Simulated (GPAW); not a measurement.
# HfB2: optical spectrum from first principles, part 2 of 2

Aim: the dielectric function of HfB2, and the optical constants that follow from it.

GPAW 26.7.0; DFT, PBE, plane-wave PAW (GPAW data sets), scalar-relativistic, RPA, optical limit.

So far. Step 2 (Ground state): There are states at the Fermi level within the smearing, so the occupations stay smeared and the carriers get a Drude term.

## (4) Dielectric function, RPA

Local fields let the induced charge screen the field inside the cell, which as a rule lowers ε, most along directions where the density is uneven.

This step: DFT, PBE, plane-wave PAW (GPAW data sets), scalar-relativistic, RPA, optical limit (GPAW 26.7.0).

df.py reads:

```python
from gpaw.response.df import DielectricFunction

df = DielectricFunction('full.gpw', frequencies={'type': 'nonlinear', 'domega0': 0.03, 'omega2': 8},
                        ecut=50,
                        eta=0.15,
                        nbands=26,
                        rate=0.05,
                        txt='df.txt')
for direction in ['x', 'z']:
    df.get_dielectric_function(xc='RPA', direction=direction, filename=f'df_{direction}.csv')
```

Command:

```bash
> OMP_NUM_THREADS=1 python df.py
```

Numbers of over 12 decimals in the logs are rounded to 6 here.

The log of the run:

```text
Using integrator: PointIntegrator
NonLinearFrequencyDescriptor(from 0.000 to 91.912 eV, 533 points)
Nonperiodic BCs:  [False False False]
Using integrator: PointIntegrator
NonLinearFrequencyDescriptor(from 0.000 to 91.912 eV, 533 points)
Nonperiodic BCs:  [False False False]
Using integrator: PointIntegrator

Calculating chi0 body with:
    Ground state adapter containing:
    Number of spins: 1
    Number of kpoints: 4212
    Number of irreducible kpoints: 259
    Number of completely occupied states: 8
    Number of partially occupied states: 10

    Linear response parametrization:
    q_c: [0.0, 0.0, 0.0]
    Number of frequency points: 533
    Planewave cutoff: 50.0
    Number of bands: 26
    Number of planewaves: 23
    Broadening (eta): 0.15

Integrating chi0 body.

Symmetries of q_c:
    Direct symmetries (Uq -> q): 24
    Indirect symmetries (TUq -> q): 0
In total 24 allowed symmetries.

259 groups of equivalent kpoints. 93.850902% reduction.

Integral kind: spectral function

Calculating chi0 optical extensions with:
    Ground state adapter containing:
    Number of spins: 1
    Number of kpoints: 4212
    Number of irreducible kpoints: 259
    Number of completely occupied states: 8
    Number of partially occupied states: 10

    Linear response parametrization:
    Number of frequency points: 533
    Planewave cutoff: 50.0
    Number of bands: 26
    Number of planewaves: 23
    Broadening (eta): 0.15
Integrating chi0 head and wings.

Symmetries of q_c:
    Direct symmetries (Uq -> q): 24
    Indirect symmetries (TUq -> q): 0
In total 24 allowed symmetries.

259 groups of equivalent kpoints. 93.850902% reduction.

Integral kind: spectral function wings

Calculating drude chi0 with:
    Number of frequency points:533
    Plasma frequency decay rate: 0.05 eV

    Ground state adapter containing:
    Number of spins: 1
    Number of kpoints: 4212
    Number of irreducible kpoints: 259
    Number of completely occupied states: 8
    Number of partially occupied states: 10

Symmetries of q_c:
    Direct symmetries (Uq -> q): 24
    Indirect symmetries (TUq -> q): 0
In total 24 allowed symmetries.

259 groups of equivalent kpoints. 93.850902% reduction.

Integral kind: intraband
Plasma frequency:
[[4.93-0.j 0.  +0.j 0.  +0.j]
 [0.  +0.j 4.93-0.j 0.  +0.j]
 [0.  +0.j 0.  +0.j 3.14+0.j]]
```

The job ended after 20 s (1 thread of Arm Neoverse V2, shared host; peak memory 0.25 GiB).

Some rows of df_x.csv (energy; Re and Im without local fields; Re and Im with them):

```text
0.000000, 9753.906821, -0.000000, 9753.849448, -0.000000
0.429336, -97.838770, 42.718649, -97.899943, 42.722180
0.878195, -0.539450, 20.354752, -0.600644, 20.354763
1.347938, 4.336803, 27.069358, 4.271538, 27.085926
1.840057, 1.072263, 20.435858, 0.984047, 20.444705
2.356191, 3.067466, 18.203760, 2.982579, 18.149244
2.898142, 0.664419, 10.465440, 0.608981, 10.441150
3.467895, 2.002783, 11.015854, 1.925450, 11.003926
4.067647, 1.123508, 9.784734, 1.057274, 9.750573
4.699832, 2.086578, 8.057361, 2.028565, 7.989038
5.367152, 2.215635, 7.996898, 2.193746, 7.938772
6.072622, 0.835331, 7.310687, 0.811472, 7.247003
6.819608, 1.057974, 6.754451, 1.087071, 6.690184
7.611886, 1.154033, 6.494610, 1.169286, 6.484563
8.453705, 1.174206, 7.516471, 1.200658, 7.490097
9.349861, -0.768942, 7.177541, -0.754110, 7.190163
10.305790, -2.576575, 6.043776, -2.592831, 6.078589
11.327680, -3.400525, 4.756946, -3.448403, 4.775913
12.422601, -2.689756, 2.688176, -2.722560, 2.691007
13.598673, -1.940955, 2.043241, -1.947517, 2.058287
```

Sum at mesh points, not converged in k. The Im ε by photon energy; read off at these points:

| photon energy (eV) | E ∥ x | E ∥ z |
| --- | --- | --- |
| 0.500 | 29.8 | 13.9 |
| 0.750 | 17.7 | 25.9 |
| 0.911 | 21.6 | 32.3 |
| 1.000 | 22.4 | 29.2 |
| 1.250 | 24.4 | 25.1 |
| 1.348 | 27.1 | 25.6 |
| 1.500 | 21.1 | 18.6 |
| 1.750 | 21.7 | 18.0 |
| 2.000 | 16.7 | 16.1 |
| 2.250 | 16.8 | 18.0 |
| 2.394 | 18.3 | 19.9 |
| 2.500 | 17.8 | 20.5 |
| 2.750 | 12.2 | 14.7 |
| 3.000 | 10.3 | 10.4 |
| 3.250 | 11.6 | 11.4 |
| 3.500 | 11.1 | 12.1 |
| 3.750 | 10.7 | 12.8 |
| 4.000 | 9.58 | 11.9 |
| 4.250 | 8.42 | 10.7 |
| 4.500 | 7.76 | 10.6 |
| 4.750 | 8.02 | 8.90 |
| 5.000 | 8.33 | 7.11 |
| 5.250 | 7.48 | 7.07 |
| 5.500 | 8.03 | 6.96 |
| 5.750 | 7.74 | 6.62 |
| 6.000 | 7.67 | 6.72 |
| 6.250 | 6.72 | 6.37 |
| 6.500 | 7.36 | 6.40 |
| 6.750 | 6.81 | 5.90 |
| 7.000 | 6.32 | 6.44 |
| 7.250 | 6.79 | 6.45 |
| 7.500 | 7.07 | 6.77 |
| 7.750 | 6.58 | 7.27 |
| 8.000 | 7.36 | 7.46 |
| 8.250 | 7.14 | 7.66 |
| 8.500 | 7.54 | 7.18 |
| 8.750 | 8.21 | 7.58 |
| 8.895 | 8.48 | 7.68 |
| 9.000 | 8.12 | 7.42 |
| 9.250 | 7.20 | 6.31 |
| 9.500 | 7.18 | 6.10 |
| 9.750 | 7.60 | 6.02 |
| 10.000 | 7.09 | 6.41 |
| 10.250 | 6.29 | 6.50 |
| 10.500 | 5.79 | 5.48 |
| 10.750 | 5.86 | 5.65 |
| 11.000 | 5.58 | 5.79 |
| 11.250 | 4.98 | 5.34 |
| 11.500 | 4.33 | 4.37 |
| 11.750 | 3.55 | 3.49 |
| 12.000 | 3.10 | 2.83 |
| 12.250 | 2.85 | 2.44 |
| 12.500 | 2.64 | 2.30 |
| 12.750 | 2.48 | 2.21 |
| 13.000 | 2.22 | 1.98 |
| 13.250 | 2.03 | 1.65 |
| 13.500 | 2.04 | 1.59 |
| 13.750 | 2.04 | 1.66 |

Values under 1 per cm are given as 1; sum at mesh points, not converged in k. The absorption coefficient by photon energy:

| photon energy (eV) | E ∥ x (1/cm) | E ∥ z (1/cm) |
| --- | --- | --- |
| 0.492 | 4.3e5 | 1.3e5 |
| 1.010 | 3.3e5 | 3.3e5 |
| 1.486 | 4.7e5 | 4.2e5 |
| 1.985 | 5.7e5 | 4.5e5 |
| 2.508 | 7.6e5 | 7.5e5 |
| 3.018 | 6.3e5 | 6.3e5 |
| 3.510 | 7.7e5 | 7.5e5 |
| 3.980 | 8.3e5 | 9.3e5 |
| 4.516 | 8.0e5 | 1.1e6 |
| 4.981 | 9.4e5 | 9.6e5 |
| 5.515 | 1.0e6 | 9.8e5 |
| 6.021 | 1.1e6 | 1.0e6 |
| 6.494 | 1.1e6 | 1.1e6 |
| 6.985 | 1.1e6 | 1.1e6 |
| 7.496 | 1.3e6 | 1.2e6 |
| 8.026 | 1.4e6 | 1.5e6 |
| 8.516 | 1.6e6 | 1.6e6 |
| 9.023 | 1.9e6 | 1.9e6 |
| 9.483 | 1.9e6 | 1.8e6 |
| 10.026 | 2.2e6 | 2.0e6 |
| 10.519 | 2.2e6 | 2.2e6 |
| 11.029 | 2.4e6 | 2.4e6 |
| 11.479 | 2.5e6 | 2.5e6 |
| 12.023 | 2.3e6 | 2.4e6 |
| 12.504 | 2.3e6 | 2.2e6 |
| 13.000 | 2.2e6 | 2.2e6 |
| 13.512 | 2.1e6 | 2.0e6 |

The reflectivity at normal incidence has structure finer than the step of the table below, so its rows give means over 0.25 eV, whole bins alone (the curve runs from 0.305 to 14.0 eV). Peaks (eV: height): E ∥ x 1.382: 56.5, 2.547: 52.2, 11.787: 55.5; E ∥ z 0.911: 56.8, 2.585: 52.0, 3.893: 44.0, 9.088: 41.3, 10.448: 44.8, 11.866: 57.8.

Sum at mesh points, not converged in k. Reflectivity at normal incidence against photon energy; means over each step:

| photon energy (eV) | E ∥ x (%) | E ∥ z (%) |
| --- | --- | --- |
| 0.50 | 90.2 | 55.0 |
| 0.75 | 68.2 | 53.0 |
| 1.00 | 53.6 | 55.1 |
| 1.25 | 53.2 | 53.0 |
| 1.50 | 53.4 | 49.3 |
| 1.75 | 53.1 | 46.6 |
| 2.00 | 49.7 | 45.1 |
| 2.25 | 47.7 | 47.2 |
| 2.50 | 51.4 | 51.0 |
| 2.75 | 47.6 | 48.7 |
| 3.00 | 40.3 | 40.3 |
| 3.25 | 41.4 | 39.0 |
| 3.50 | 41.1 | 41.0 |
| 3.75 | 41.5 | 42.6 |
| 4.00 | 39.7 | 43.4 |
| 4.25 | 38.3 | 42.5 |
| 4.50 | 34.1 | 42.8 |
| 4.75 | 34.3 | 42.2 |
| 5.00 | 35.4 | 36.9 |
| 5.25 | 33.4 | 34.3 |
| 5.50 | 34.6 | 33.6 |
| 5.75 | 34.5 | 32.1 |
| 6.00 | 34.9 | 32.4 |
| 6.25 | 32.2 | 31.1 |
| 6.50 | 33.0 | 31.0 |
| 6.75 | 33.0 | 29.1 |
| 7.00 | 30.9 | 30.0 |
| 7.25 | 31.2 | 30.1 |
| 7.50 | 32.8 | 31.0 |
| 7.75 | 31.1 | 32.7 |
| 8.00 | 33.4 | 34.5 |
| 8.25 | 33.3 | 35.8 |
| 8.50 | 34.6 | 36.2 |
| 8.75 | 37.3 | 37.4 |
| 9.00 | 40.4 | 40.5 |
| 9.25 | 39.5 | 39.5 |
| 9.50 | 39.4 | 38.2 |
| 9.75 | 41.5 | 37.4 |
| 10.00 | 44.6 | 38.9 |
| 10.25 | 45.6 | 42.0 |
| 10.50 | 44.7 | 43.7 |
| 10.75 | 44.8 | 41.2 |
| 11.00 | 48.2 | 45.7 |
| 11.25 | 50.7 | 49.9 |
| 11.50 | 53.0 | 54.0 |
| 11.75 | 55.1 | 57.0 |
| 12.00 | 54.0 | 57.4 |
| 12.25 | 53.2 | 56.4 |
| 12.50 | 52.5 | 54.1 |
| 12.75 | 52.9 | 54.0 |
| 13.00 | 52.8 | 55.4 |
| 13.25 | 51.7 | 55.6 |
| 13.50 | 49.1 | 52.2 |
| 13.75 | 49.3 | 49.8 |

Sum at mesh points, not converged in k. The Im ε, E ∥ x by photon energy; read off at these points:

| photon energy (eV) | without local fields | with local fields |
| --- | --- | --- |
| 0.500 | 29.8 | 29.8 |
| 0.750 | 17.7 | 17.7 |
| 1.000 | 22.4 | 22.4 |
| 1.250 | 24.4 | 24.4 |
| 1.348 | 27.1 | 27.1 |
| 1.500 | 21.1 | 21.1 |
| 1.750 | 21.7 | 21.7 |
| 2.000 | 16.7 | 16.7 |
| 2.250 | 16.8 | 16.8 |
| 2.394 | 18.3 | 18.3 |
| 2.500 | 17.9 | 17.8 |
| 2.750 | 12.2 | 12.2 |
| 3.000 | 10.4 | 10.3 |
| 3.250 | 11.6 | 11.6 |
| 3.500 | 11.1 | 11.1 |
| 3.750 | 10.8 | 10.7 |
| 4.000 | 9.62 | 9.58 |
| 4.250 | 8.46 | 8.42 |
| 4.500 | 7.82 | 7.76 |
| 4.750 | 8.09 | 8.02 |
| 5.000 | 8.39 | 8.33 |
| 5.250 | 7.55 | 7.48 |
| 5.500 | 8.08 | 8.03 |
| 5.750 | 7.79 | 7.74 |
| 6.000 | 7.73 | 7.67 |
| 6.250 | 6.78 | 6.72 |
| 6.500 | 7.44 | 7.36 |
| 6.750 | 6.88 | 6.81 |
| 7.000 | 6.36 | 6.32 |
| 7.250 | 6.82 | 6.79 |
| 7.500 | 7.08 | 7.07 |
| 7.750 | 6.60 | 6.58 |
| 8.000 | 7.37 | 7.36 |
| 8.250 | 7.16 | 7.14 |
| 8.500 | 7.57 | 7.54 |
| 8.750 | 8.20 | 8.21 |
| 8.895 | 8.45 | 8.48 |
| 9.000 | 8.08 | 8.12 |
| 9.250 | 7.19 | 7.20 |
| 9.500 | 7.16 | 7.18 |
| 9.750 | 7.55 | 7.60 |
| 10.000 | 7.06 | 7.09 |
| 10.250 | 6.26 | 6.29 |
| 10.500 | 5.76 | 5.79 |
| 10.750 | 5.83 | 5.86 |
| 11.000 | 5.55 | 5.58 |
| 11.250 | 4.95 | 4.98 |
| 11.500 | 4.32 | 4.33 |
| 11.750 | 3.54 | 3.55 |
| 12.000 | 3.09 | 3.10 |
| 12.250 | 2.85 | 2.85 |
| 12.500 | 2.64 | 2.64 |
| 12.750 | 2.48 | 2.48 |
| 13.000 | 2.22 | 2.22 |
| 13.250 | 2.01 | 2.03 |
| 13.500 | 2.02 | 2.04 |
| 13.750 | 2.03 | 2.04 |

The loss function −Im 1/ε at q → 0 has structure finer than the step of the table below, so its rows give means over 0.25 eV, whole bins alone (the curve runs from 0.305 to 14.0 eV). Peaks (eV: height): E ∥ x 6.985: 0.152, 13.599: 0.256; E ∥ z 0.492: 0.0715, 10.663: 0.173, 13.686: 0.287.

Sum at mesh points, not converged in k. Loss function −Im 1/ε at q → 0 against energy loss; means over each step:

| energy loss (eV) | E ∥ x | E ∥ z |
| --- | --- | --- |
| 0.50 | 0.00642 | 0.0451 |
| 0.75 | 0.0362 | 0.0227 |
| 1.00 | 0.0459 | 0.0302 |
| 1.25 | 0.0386 | 0.0344 |
| 1.50 | 0.0443 | 0.0474 |
| 1.75 | 0.0462 | 0.0478 |
| 2.00 | 0.0584 | 0.0486 |
| 2.25 | 0.0569 | 0.0453 |
| 2.50 | 0.0574 | 0.0483 |
| 2.75 | 0.0809 | 0.0684 |
| 3.00 | 0.0920 | 0.0904 |
| 3.25 | 0.0842 | 0.0764 |
| 3.50 | 0.0878 | 0.0752 |
| 3.75 | 0.0931 | 0.0740 |
| 4.00 | 0.102 | 0.0819 |
| 4.25 | 0.118 | 0.0916 |
| 4.50 | 0.122 | 0.0955 |
| 4.75 | 0.116 | 0.112 |
| 5.00 | 0.117 | 0.138 |
| 5.25 | 0.123 | 0.140 |
| 5.50 | 0.119 | 0.142 |
| 5.75 | 0.124 | 0.145 |
| 6.00 | 0.130 | 0.145 |
| 6.25 | 0.142 | 0.150 |
| 6.50 | 0.132 | 0.152 |
| 6.75 | 0.143 | 0.155 |
| 7.00 | 0.149 | 0.145 |
| 7.25 | 0.138 | 0.143 |
| 7.50 | 0.140 | 0.137 |
| 7.75 | 0.141 | 0.130 |
| 8.00 | 0.133 | 0.131 |
| 8.25 | 0.135 | 0.131 |
| 8.50 | 0.129 | 0.138 |
| 8.75 | 0.121 | 0.132 |
| 9.00 | 0.123 | 0.133 |
| 9.25 | 0.136 | 0.152 |
| 9.50 | 0.137 | 0.160 |
| 9.75 | 0.129 | 0.162 |
| 10.00 | 0.128 | 0.153 |
| 10.25 | 0.136 | 0.145 |
| 10.50 | 0.147 | 0.155 |
| 10.75 | 0.146 | 0.162 |
| 11.00 | 0.138 | 0.144 |
| 11.25 | 0.138 | 0.136 |
| 11.50 | 0.138 | 0.133 |
| 11.75 | 0.143 | 0.135 |
| 12.00 | 0.162 | 0.150 |
| 12.25 | 0.175 | 0.169 |
| 12.50 | 0.188 | 0.193 |
| 12.75 | 0.194 | 0.200 |
| 13.00 | 0.209 | 0.204 |
| 13.25 | 0.229 | 0.224 |
| 13.50 | 0.253 | 0.264 |
| 13.75 | 0.251 | 0.284 |

Optical constants at common wavelengths, from n + ik = √ε:

| wavelength (nm) | n x | k x | R (%) x | 1/α x | n z | k z | R (%) z | 1/α z |
| --- | --- | --- | --- | --- | --- | --- | --- | --- |
| 1550 | 2.53 | 3.614 | 60.4 | 34 nm | 5.41 | 2.699 | 55.3 | 46 nm |
| 1064 | 3.81 | 2.795 | 50.8 | 30 nm | 4.36 | 2.769 | 52.1 | 31 nm |
| 800 | 3.52 | 2.946 | 51.6 | 22 nm | 3.49 | 2.454 | 46.7 | 26 nm |
| 532 | 3.29 | 2.722 | 49.0 | 16 nm | 3.79 | 2.524 | 48.3 | 17 nm |
| 450 | 2.32 | 2.601 | 47.8 | 14 nm | 2.69 | 2.718 | 48.8 | 13 nm |
| 405 | 2.59 | 2.058 | 39.5 | 16 nm | 2.54 | 1.949 | 37.8 | 17 nm |
| 308 | 2.33 | 2.065 | 39.3 | 12 nm | 2.59 | 2.290 | 42.9 | 11 nm |

A polished face would reflect 48 % of daylight and look light grey (CIE x = 0.309, y = 0.330 under D65).

## (5) Outcome

**Reading.** At this level (PBE, RPA) HfB2 is a metal. The mesh is too coarse to trust the carriers' weight, the reflectivity or the colour to better than tens of per cent. A polished face would reflect 48 % of daylight and look light grey (CIE x = 0.309, y = 0.330 under D65). The carriers' damping of 0.05 eV is typed, not computed; it shapes the response at the lowest energies. Spin-orbit coupling is left out although heavy atoms are present. In this version of GPAW the matrix elements of the optical limit are incomplete, which can lower ε − 1 by up to a tenth where first-row anions or d states rule, and shift it by more in d metals. GPAW's carrier term has the form −ωp²/(ω + i·rate)², which damps like twice the rate and fails at low energy, so the curves leave the lowest energies out. The sum runs over mesh points 0.14 Å⁻¹ apart with no interpolation, so peaks are partly noise of the mesh, and the Drude plasma energy, a sum over the Fermi surface, isn't converged.

[Machine, clock and banner lines and Python warnings are left out of the logs.]

[Logs are printed without paths, hosts, clocks, repeated set-up lines and the standing remarks that a program may print on its own settings, such as how far it seeks lower states.]

[Hosts, paths, dates, database ids (printed as entryN), source tags and the programs' standing remarks are cut or masked in the printed files.]
